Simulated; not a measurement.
# Screening in CdSe (Cadmoselite), part 2 of 2

How strongly does CdSe (Cadmoselite) screen? Routes: perturbation theory, a sum over states and the RPA step of G0W0.

Linear response on PBE, plane waves, PAW. Known limits of the many-body steps: not at the basis limit; no spin-orbit coupling; coarse k mesh.

So far. Step 2 (Response to a homogeneous field): One over ε∞ averages 0.13, under the quarter of exact exchange in PBE0, which by this rule of thumb may open the gap too far. Step 3 (Independent-particle spectrum): The sum gives ε∞ = 7.87 and 7.84 without local fields.

The database entry behind the starting cell differs from later determinations by our own check (inner coordinate of an old entry), so it need not match the best structure at ambient conditions.

### 3. Independent-particle spectrum (continued)

Level of this step: independent-particle optics on PBE, plane waves, PAW.

Independent particles, no local fields, Gaussian width 0.2 eV. The ε₁ by photon energy:

```csv
photon energy (eV),xx=yy,zz
0,7.83,7.79
1,8.44,8.46
2,7.99,7.79
3,8.77,8.78
4,6.99,7.32
5,3.51,-0.0629
6,4.31,5.81
7,-0.874,-0.878
8,-3.06,-2.84
9,-1.66,-1.36
10,-0.809,-1.09
11,-0.648,-0.405
12,-0.316,-0.241
13,-0.0163,0.0116
14,0.107,0.174
15,0.244,0.274
16,0.241,0.196
17,0.488,0.507
18,0.443,0.514
19,0.627,0.681
20,0.648,0.688
21,0.593,0.588
22,0.609,0.565
23,0.677,0.690
24,0.675,0.671
25,0.728,0.738
```

### 4. RPA screening from the G0W0 run

Now the one-shot GW correction: screening in the RPA, then the self-energy of the levels asked for.

This step: G0W0 on PBE, plane waves, PAW.

The input, input.yaml:

```yaml
crystal:
  lattice:
    - [4.3, 0.0, 0.0]
    - [-2.15, 3.7239092363, 0.0]
    - [0.0, 0.0, 7.02]
  atoms:
    - { symbol: Cd, position: [0.3333333333, 0.6666666667, 0.0] }
    - { symbol: Cd, position: [0.6666666667, 0.3333333333, 0.5] }
    - { symbol: Se, position: [0.3333333333, 0.6666666667, 0.385] }
    - { symbol: Se, position: [0.6666666667, 0.3333333333, 0.885] }
kpoints:
  mp_grid: { grid: [6, 6, 2] }
hamiltonian:
  xc: pbe
scf:
  occupations: { method: fixed }
gw:
  n_empty_bands: 721
  ecut_chi: 200.0
  qp_bands: [v2, c2]
  qp_kpoints: band_edges
  screening: { model: contour_deformation }
```

The run is started by

```bash
$ dft run input.yaml --threads 3 --pin off --max-ram 92160MiB --backend cuda --events-out ev --progress --plain --runs-dir out --devices 1 --max-vram 13GiB
```

Numbers of over 12 decimals in the logs are rounded to 6 here.

Log:

```text
GPUs: using 1 of 1 available (devices: 1).
[...]
GPU FFT provider: cuFFT
GPU libraries: cuBLAS 13.8.2, cuFFT 12.4.0, cuSOLVER 12.3.4
Crystal: 4 atoms, lattice volume = 112.410 Å³
Basis set: ecut = 420 eV, 2189 PW (Γ)
Bands: 44, of which v1, the nominal top of the filled ones, is band 36 counted from 1 (35 counted from 0)
Symmetry: 12 space group operations
[...]
k-points: 14 of 72
[...]
4    36      6.8437   -19.0202     2.0104   -16.3258  0.7180     6.0555     6.1597  root ?
[...]
13    35      6.4237   -18.2252     2.1452   -15.3318  0.7117     5.6006     5.6756  root
    13    36      6.4237   -18.2252     2.1452   -15.3318  0.7117     5.6006     5.6756  root
    13    37     11.2799    -8.1039    -4.2429   -12.4559  0.7412    11.3898    11.3890  root
    13    38     11.2799    -8.1039    -4.2429   -12.4559  0.7412    11.3898    11.3890  root
[key lines of the parts left out:]
SCF converged after 6 iterations
Free energy (F): -27449.506470 eV
Fermi energy:    7.476923 eV
```

Elapsed: 69 s, on 1 × NVIDIA H100 80GB HBM3 (shared by 6 runs) with 3 threads of AMD EPYC 7R13 (Zen 3), shared host; peak memory 2.8 GiB.

This step gave:

```
bands summed                                 : 757
RPA ε∞ on this mesh (eigenvalues)            : 15.57, 15.57, 15.85
plane waves in the screening matrix          : 701
G0W0 gap on the mesh                         : 1.318 eV
k of the valence top                         : 0, 0, 0
k of the conduction bottom                   : 0, 0, 0
starting gap on the mesh                     : 0.7031 eV
least direct G0W0 gap on the computed points : 1.318 eV
```

The gap on the mesh goes from 0.70 eV to 1.32 eV, a correction of +0.61 eV. Between the two edge states, bare exchange in place of the xc potential would open the gap by 5.88 eV, and correlation takes back 5.26 eV.

Mean over the mesh in bins of 0.25 1/Å. Static inverse dielectric function, diagonal against length of q+G:

length of q+G (Å⁻¹), static inverse dielectric function, diagonal and a bar from the least value:
```
     0.28      0.183 
     0.52      0.241 ##
     0.78      0.313 #####
     1.03      0.395 ########
     1.29      0.470 ###########
     1.51      0.537 #############
     1.76      0.605 ################
     2.00      0.666 ##################
     2.25      0.718 ####################
     2.50      0.760 #####################
     2.77      0.797 #######################
     3.01      0.827 ########################
     3.26      0.854 #########################
     3.50      0.877 ##########################
     3.74      0.896 ###########################
     4.00      0.914 ###########################
     4.25      0.928 ############################
     4.50      0.939 ############################
     4.75      0.949 ############################
     5.00      0.957 #############################
     5.25      0.963 #############################
     5.50      0.969 #############################
     5.75      0.973 #############################
     6.00      0.977 ##############################
     6.25      0.980 ##############################
     6.50      0.983 ##############################
     6.75      0.986 ##############################
     7.00      0.988 ##############################
     7.18      0.989 ##############################
```

### 5. The values together

Times are wall times on 1 × NVIDIA H100 80GB HBM3 (shared by 6 runs) with 3 threads of AMD EPYC 7R13 (Zen 3), shared host, good to a factor of about two.

```csv
method,mesh,"ε∞, low",middle,high,mean,time
perturbation theory (local fields and xc kernel),6×6×4 (response on 1568 points),7.44,7.45,7.45,7.45,1.7 min
sum over states (no local fields),6×6×4,7.84,7.87,7.87,7.86,1.9 min
"RPA with local fields, on the GW mesh",6×6×2,15.57,15.57,15.85,15.66,69 s
```

### 6. Results

```json
{"perturbation theory (local fields and xc kernel)": "7.44, 7.45, 7.45", "sum over states (no local fields)": "7.84, 7.87, 7.87", "RPA with local fields, on the GW mesh": "15.57, 15.57, 15.85"}
```

**Reading.** Mean Born effective charge: Cd1 2.20, Se3 -2.20 e. Distinct peaks of the ε₂ (xx=yy) stand at 5.1 and 6.2 eV; the one at 6.2 eV is strongest. The most distinct maxima of the loss function (xx=yy) lie at 12.3, 13.3, 16.0 and 17.6 eV, the highest at 16 eV. The sum without local fields gives 7.86 in the mean against 7.45 by perturbation theory; local fields lower ε∞ and the xc kernel gives part of it back, though the sum also carries the error of its own mesh. The RPA values on the 6×6×2 mesh average 2.10 times those of perturbation theory (means 15.66 and 7.45). Without the xc kernel RPA should lie a little lower; it lies higher here. Perturbation theory sums its response on a denser mesh of its own, so the coarser sum of the GW run is the likely cause. PBE usually puts the gap too low, which tends to raise ε∞. Ions are clamped, so the lattice part of the static constant is not in these numbers.

[Paths, hosts, dates, memory and timing lines, banners, echoed tables and standing remarks are left out of the program output.]

[Logs are printed without paths, hosts, clocks, repeated set-up lines and the standing remarks that a program may print on its own settings, such as how far it seeks lower states.]

[Runs of the session that timed out or met a known fault of the program may be left out.]

[Cells called generated may have been cut or substituted from an entry of the Crystallography Open Database or the Materials Project.]

[Hosts, paths, dates, database ids (printed as entryN), source tags and the programs' standing remarks are cut or masked in the printed files.]
